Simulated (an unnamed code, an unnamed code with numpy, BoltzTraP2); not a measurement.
# ZnO (zincite): gap and masses at several levels of theory, part 2 of 2

Aim: how much do the gap and the masses of ZnO (zincite) depend on the level of theory, and what does each level cost?

unnamed code; DFT LDA, scalar-relativistic, plane waves, PAW (the session's first sound run).

So far, gap on the ground-state mesh (eV): step 2 (run at the given cell, LDA) 0.735; step 6 (ground state, BLYP) 0.954; step 7 (effective masses, BLYP) 0.955; step 8 (self-consistent run, r2SCAN) 1.23; step 9 (curvature at the band edges, r2SCAN) 1.23.

### Step 10. Ground state, PBE

The same cell under PBE, so that only the level of theory changes.

This step: DFT PBE, scalar-relativistic, plane waves, PAW (unnamed code).

input.yaml

```yaml
crystal:
  lattice:
    - [3.2493078425, 0.0, 0.0]
    - [-1.6246539213, 2.8139831364, 0.0]
    - [0.0, 0.0, 5.205709]
  atoms:
    - { symbol: Zn, position: [0.3333333333, 0.6666666667, 0.4991668338] }
    - { symbol: Zn, position: [0.6666666667, 0.3333333333, -0.0008331662] }
    - { symbol: O, position: [0.6666666667, 0.3333333333, 0.3798431662] }
    - { symbol: O, position: [0.3333333333, 0.6666666667, 0.8798431662] }
kpoints:
  mp_grid: { grid: [9, 9, 6] }
hamiltonian:
  xc: pbe
scf:
  occupations: { method: gaussian, width: 0.01 }
output:
  forces: true
  stress: true
  eigenvalues: true
  populations: true
```

Started as:

```console
$ dft run input.yaml --threads 4 --pin off --max-ram 9216MiB --backend cpu --events-out ev --progress --plain --runs-dir out
```

Numbers of over 12 decimals in the logs are rounded to 6 here.

Log:

```text
[...]
Crystal: 4 atoms, lattice volume = 47.598 Å³
Basis set: ecut = 420 eV, 941 PW (Γ), exchange–correlation on 48×48×72 points (8 copies of the dense FFT grid, shifted against one another)
Bands: 22, of which v1, the nominal top of the filled ones, is band 18 counted from 1 (17 counted from 0)
Symmetry: 12 space group operations
[...]
k-points: 48 of 486 (time reversal used)
[...]
k-point 2: bands = [... 14 lower, 6.6307, 6.6307, 7.0290, 7.0290, 9.6765, 11.5852, 16.3042, 18.7719]
  k-point 47: bands = [... 14 lower, 4.5312, 4.5312, 6.0025, 6.0025, 15.2498, 15.2498, 15.2572, 15.2572]
--- Löwdin populations: 4 sites ---
  site symbol       q [e]
     0     Zn     10.5734
     1     Zn     10.5734
     2      O      7.2543
     3      O      7.2543
  spilling = 0.009572 (of n_electrons = 36.000000)
[key lines of the parts left out:]
SCF converged after 6 iterations
Free energy (F): -7773.667179 eV
Fermi energy:    7.626138 eV
P = ⅓ Tr σ = 4.9014 GPa (49.014 kbar)
```

Run time: 1.4 s. Hardware: 4 threads of Arm Neoverse V2, shared host; peak memory 0.39 GiB.

Numbers from this step:

```
free energy                         : -7773.6672 eV
pressure                            : 4.901 GPa
energy per atom                     : -1943.4168 eV
gap on the ground-state mesh        : 0.8038 eV
direct gap on the ground-state mesh : 0.8038 eV
```

Against step 8 (now PBE and cutoff 420 eV), the gap on the ground-state mesh goes from 1.23 to 0.804 eV.

### Step 11. Effective masses, PBE

Against step 9, at the same geometry, the functional and the cutoff change.

Edit input.yaml of step 10 so:

```diff
@@ -3,3 +3,3 @@
     - [3.2493078425, 0.0, 0.0]
-    - [-1.6246539213, 2.8139831364, 0.0]
+    - [-1.6246539213, 2.8139831363, 0.0]
     - [0.0, 0.0, 5.205709]
@@ -16,6 +16,21 @@
   occupations: { method: gaussian, width: 0.01 }
+  n_extra_bands: 10
 output:
-  forces: true
-  stress: true
   eigenvalues: true
-  populations: true
+  eigenstates:
+    kpoints:
+      - [0.0, 0.0, 0.0]
+      - [0.004137147, -0.002068574, 0.0]
+      - [0.0, 0.003582875, 0.0]
+      - [0.0, 0.0, 0.006628115]
+      - [0.002925405, 0.001070772, 0.0]
+      - [0.002925405, -0.003996177, 0.0]
+      - [0.002925405, -0.001462702, 0.004686785]
+      - [0.002925405, -0.001462702, -0.004686785]
+      [... 98 more points cut here ...]
+checkpoint:
+  read: start.run
+  write: ck
+  compress: false
+  write_wavefunctions: false
+  write_every: 100000
```

Log:

```text
[...]
Crystal: 4 atoms, lattice volume = 47.598 Å³
Basis set: ecut = 420 eV, 941 PW (Γ)
Bands: 28, of which v1, the nominal top of the filled ones, is band 18 counted from 1 (17 counted from 0)
Symmetry: 12 space group operations
[...]
k-points: 48 of 486 (time reversal used)
[...]
--- Band table (eV; the first three rows and the last of 48) ---
  k-point 0: bands = [... 14 lower, 6.4284, 7.1395, 7.2244, 7.2244, 8.0281, 12.4444, 15.4810, 20.0970, ... 6 higher]
  k-point 1: bands = [... 14 lower, 6.4827, 6.5870, 7.1718, 7.1718, 8.6719, 12.2131, 15.6877, 20.0996, ... 6 higher]
  k-point 2: bands = [... 14 lower, 6.6309, 6.6309, 7.0292, 7.0292, 9.6767, 11.5853, 16.3043, 18.7719, ... 6 higher]
  k-point 47: bands = [... 14 lower, 4.5314, 4.5314, 6.0027, 6.0027, 15.2498, 15.2498, 15.2573, 15.2573, ... 6 higher]
[key lines of the parts left out:]
SCF converged after 2 iterations
Free energy (F): -7773.667275 eV
Fermi energy:    7.626270 eV
```

Elapsed: 3.5 s, on 4 threads; peak memory 0.38 GiB; 13 s of CPU time.

Numbers from this step:

* free energy: -7773.6673 eV
* gap: 0.8037 eV
* gap on the ground-state mesh: 0.8037 eV
* direct gap on the ground-state mesh: 0.8037 eV
* least direct gap at the extrema: 0.8037 eV

Principal masses from central differences at 0.008 and 0.03 1/Å; none where several bands meet, where no mass tensor could be fitted or where the gap at the point is too small for a parabola. Band extrema:

```tsv
band	point	k1	k2	k3	valleys in the zone	degeneracy	E - E_VBM (eV)	direct gap there (eV)	m1 (m_e)	m2 (m_e)	m3 (m_e)	DOS mass of one valley (m_e)	conductivity mass (m_e)	non-parabolicity (1/eV)
conduction	Γ	0	0	0	1	1	0.8037	0.8037	0.145	0.145	0.147	0.146	0.146	-
valence	Γ	0	0	0	1	2	0	0.8037	-	-	-	-	-	-
```

The gap goes from 0.73 eV at the first level to 0.80 eV.

### Step 12. Self-consistent run, PBEsol

The same cell under PBEsol, so that only the level of theory changes.

This step: DFT PBEsol, scalar-relativistic, plane waves, PAW (unnamed code).

input.yaml

```yaml
crystal:
  lattice:
    - [3.2493078425, 0.0, 0.0]
    - [-1.6246539213, 2.8139831364, 0.0]
    - [0.0, 0.0, 5.205709]
  atoms:
    - { symbol: Zn, position: [0.3333333333, 0.6666666667, 0.4991668338] }
    - { symbol: Zn, position: [0.6666666667, 0.3333333333, -0.0008331662] }
    - { symbol: O, position: [0.6666666667, 0.3333333333, 0.3798431662] }
    - { symbol: O, position: [0.3333333333, 0.6666666667, 0.8798431662] }
kpoints:
  mp_grid: { grid: [9, 9, 6] }
hamiltonian:
  xc: pbesol
scf:
  occupations: { method: gaussian, width: 0.01 }
output:
  forces: true
  stress: true
  eigenvalues: true
  populations: true
```

Log:

```text
[...]
Crystal: 4 atoms, lattice volume = 47.598 Å³
Basis set: ecut = 420 eV, 941 PW (Γ), exchange–correlation on 48×48×72 points (8 copies of the dense FFT grid, shifted against one another)
Bands: 22, of which v1, the nominal top of the filled ones, is band 18 counted from 1 (17 counted from 0)
Symmetry: 12 space group operations
[...]
k-points: 48 of 486 (time reversal used)
[...]
k-point 2: bands = [... 14 lower, 6.4650, 6.4650, 6.8669, 6.8669, 9.4336, 11.3279, 16.0129, 18.4709]
  k-point 47: bands = [... 14 lower, 4.3381, 4.3381, 5.8320, 5.8320, 14.9445, 14.9445, 14.9794, 14.9794]
--- Löwdin populations: 4 sites ---
  site symbol       q [e]
     0     Zn     10.5819
     1     Zn     10.5819
     2      O      7.2378
     3      O      7.2378
  spilling = 0.010015 (of n_electrons = 36.000000)
[key lines of the parts left out:]
SCF converged after 7 iterations
Free energy (F): -7684.255092 eV
Fermi energy:    7.413770 eV
P = ⅓ Tr σ = -1.4619 GPa (-14.619 kbar)
```

Wall time 1.4 s (4 threads); peak memory 0.39 GiB.

This step gave:

| Item | Value |
| --- | --- |
| free energy | -7684.2551 eV |
| pressure | -1.462 GPa |
| energy per atom | -1921.0638 eV |
| gap on the ground-state mesh | 0.6993 eV |
| direct gap on the ground-state mesh | 0.6993 eV |

Against step 10 (now PBEsol), the gap on the ground-state mesh goes from 0.804 to 0.699 eV.

### Step 13. Curvature at the band edges, PBEsol

The geometry of step 11 again, with the functional changed.

Edit input.yaml of step 12 so:

```diff
@@ -3,3 +3,3 @@
     - [3.2493078425, 0.0, 0.0]
-    - [-1.6246539213, 2.8139831364, 0.0]
+    - [-1.6246539213, 2.8139831363, 0.0]
     - [0.0, 0.0, 5.205709]
@@ -16,6 +16,21 @@
   occupations: { method: gaussian, width: 0.01 }
+  n_extra_bands: 10
 output:
-  forces: true
-  stress: true
   eigenvalues: true
-  populations: true
+  eigenstates:
+    kpoints:
+      - [0.0, 0.0, 0.0]
+      - [0.004137147, -0.002068574, 0.0]
+      - [0.0, 0.003582875, 0.0]
+      - [0.0, 0.0, 0.006628115]
+      - [0.002925405, 0.001070772, 0.0]
+      - [0.002925405, -0.003996177, 0.0]
+      - [0.002925405, -0.001462702, 0.004686785]
+      - [0.002925405, -0.001462702, -0.004686785]
+      [... 98 more points cut here ...]
+checkpoint:
+  read: start.run
+  write: ck
+  compress: false
+  write_wavefunctions: false
+  write_every: 100000
```

Log:

```text
[...]
Crystal: 4 atoms, lattice volume = 47.598 Å³
Basis set: ecut = 420 eV, 941 PW (Γ)
Bands: 28, of which v1, the nominal top of the filled ones, is band 18 counted from 1 (17 counted from 0)
Symmetry: 12 space group operations
[...]
k-points: 48 of 486 (time reversal used)
[...]
--- Band table (eV; the first three rows and the last of 48) ---
  k-point 0: bands = [... 14 lower, 6.2609, 6.9776, 7.0641, 7.0641, 7.7634, 12.1760, 15.1998, 19.8100, ... 6 higher]
  k-point 1: bands = [... 14 lower, 6.3157, 6.4039, 7.0110, 7.0110, 8.4289, 11.9481, 15.4033, 19.8118, ... 6 higher]
  k-point 2: bands = [... 14 lower, 6.4651, 6.4651, 6.8670, 6.8670, 9.4336, 11.3279, 16.0129, 18.4709, ... 6 higher]
  k-point 47: bands = [... 14 lower, 4.3382, 4.3382, 5.8320, 5.8320, 14.9444, 14.9444, 14.9794, 14.9794, ... 6 higher]
[key lines of the parts left out:]
SCF converged after 2 iterations
Free energy (F): -7684.255213 eV
Fermi energy:    7.413786 eV
```

Elapsed: 3.4 s, on 4 threads; peak memory 0.38 GiB; 13 s of CPU time.

Numbers from this step:

```yaml
free_energy: -7684.2552 eV
gap: 0.6993 eV
least_direct_gap_at_the_extrema: 0.6993 eV
```

Principal masses from central differences at 0.008 and 0.03 1/Å; none where several bands meet, where no mass tensor could be fitted or where the gap at the point is too small for a parabola. Band extrema:

```tsv
band	point	k1	k2	k3	valleys in the zone	degeneracy	E - E_VBM (eV)	direct gap there (eV)	m1 (m_e)	m2 (m_e)	m3 (m_e)	DOS mass of one valley (m_e)	conductivity mass (m_e)	non-parabolicity (1/eV)
conduction	Γ	0	0	0	1	1	0.6993	0.6993	0.13	0.13	0.134	0.131	0.131	-
valence	Γ	0	0	0	1	2	0	0.6993	-	-	-	-	-	-
```

The gap goes from 0.73 eV at the first level to 0.70 eV.

### Step 14. The levels side by side

This step: a comparison of the levels above (unnamed code with numpy post-processing).

Conductivity masses. Electrons: from the curvature at the edge. Holes: thermal values at 300 K, over all valleys and branches. CPU times add up the ground-state, band and mass runs of each level on shared hosts; where the first level's ground state is a relaxation, they do not compare like with like.

```tsv
level	gap (eV)	VBM	CBM	electron conductivity mass (mₑ)	hole conductivity mass (mₑ)	CPU (s)
LDA, PAW	0.735	Γ	Γ	0.136	1.97	71
PBE, spin-orbit coupling, PAW	0.784	Γ	Γ	0.145	2.13	268
BLYP, PAW	0.955	Γ	Γ	0.165	2	58
r2SCAN, PAW	1.233	Γ	Γ	0.186	1.97	82
PBE, PAW	0.804	Γ	Γ	0.146	1.99	60
PBEsol, PAW	0.699	Γ	Γ	0.131	1.97	58
```

### Step 15. Outcome

```
LDA, PAW                      : gap 0.73 eV, Γ to Γ, electron conductivity mass 0.136 mₑ
PBE, spin-orbit coupling, PAW : gap 0.78 eV, Γ to Γ, electron conductivity mass 0.145 mₑ
BLYP, PAW                     : gap 0.95 eV, Γ to Γ, electron conductivity mass 0.165 mₑ
r2SCAN, PAW                   : gap 1.23 eV, Γ to Γ, electron conductivity mass 0.186 mₑ
PBE, PAW                      : gap 0.80 eV, Γ to Γ, electron conductivity mass 0.146 mₑ
PBEsol, PAW                   : gap 0.70 eV, Γ to Γ, electron conductivity mass 0.131 mₑ
```

**Reading.** The electron mass follows the gap, from 0.13 to 0.19 mₑ, so it needs a level that gets the gap right. At the common cell the levels leave pressures from -7.1 to 9.4 GPa; each relaxed on its own would give another gap. Spin–orbit coupling changes the gap by -0.02 eV. Every level here is semilocal, and such functionals tend to give gaps that are too small, so their spread is no measure of the error. All levels share one cell, so the differences come from the level of theory, with the cutoffs and files that go with it.

Computed beside measured:

| quantity | measured | LDA | PBE spin-orbit | BLYP | r2SCAN | PBE | PBEsol |
| --- | --- | --- | --- | --- | --- | --- | --- |
| band gap (direct gap) (eV) | 3.4 | 0.73 (-2.67 eV) | 0.78 (-2.62 eV) | 0.95 (-2.45 eV) | 1.23 (-2.17 eV) | 0.80 (-2.60 eV) | 0.70 (-2.70 eV) |

Cost of the run behind each value, in core time: LDA 13 s, PBE spin-orbit 84 s, BLYP 15 s, r2SCAN 25 s, PBE 14 s, PBEsol 14 s.

Measured values from arxiv:0805.4641 (2008).

How well it matches: For the band gap, of the levels listed nearest comes r2SCAN (-2.17 eV, a clear miss) and farthest PBEsol (-2.70 eV, a clear miss). Local and semilocal functionals usually give gaps below the measured ones. Zero-point and thermal motion shift the measured gap.

[Launcher and loader lines and one remark on files are left out of these logs.]

[Logs are printed without paths, hosts, clocks, repeated set-up lines and the standing remarks that a program may print on its own settings, such as how far it seeks lower states.]

[Hosts, paths, dates, database ids (printed as entryN), source tags and the programs' standing remarks are cut or masked in the printed files.]
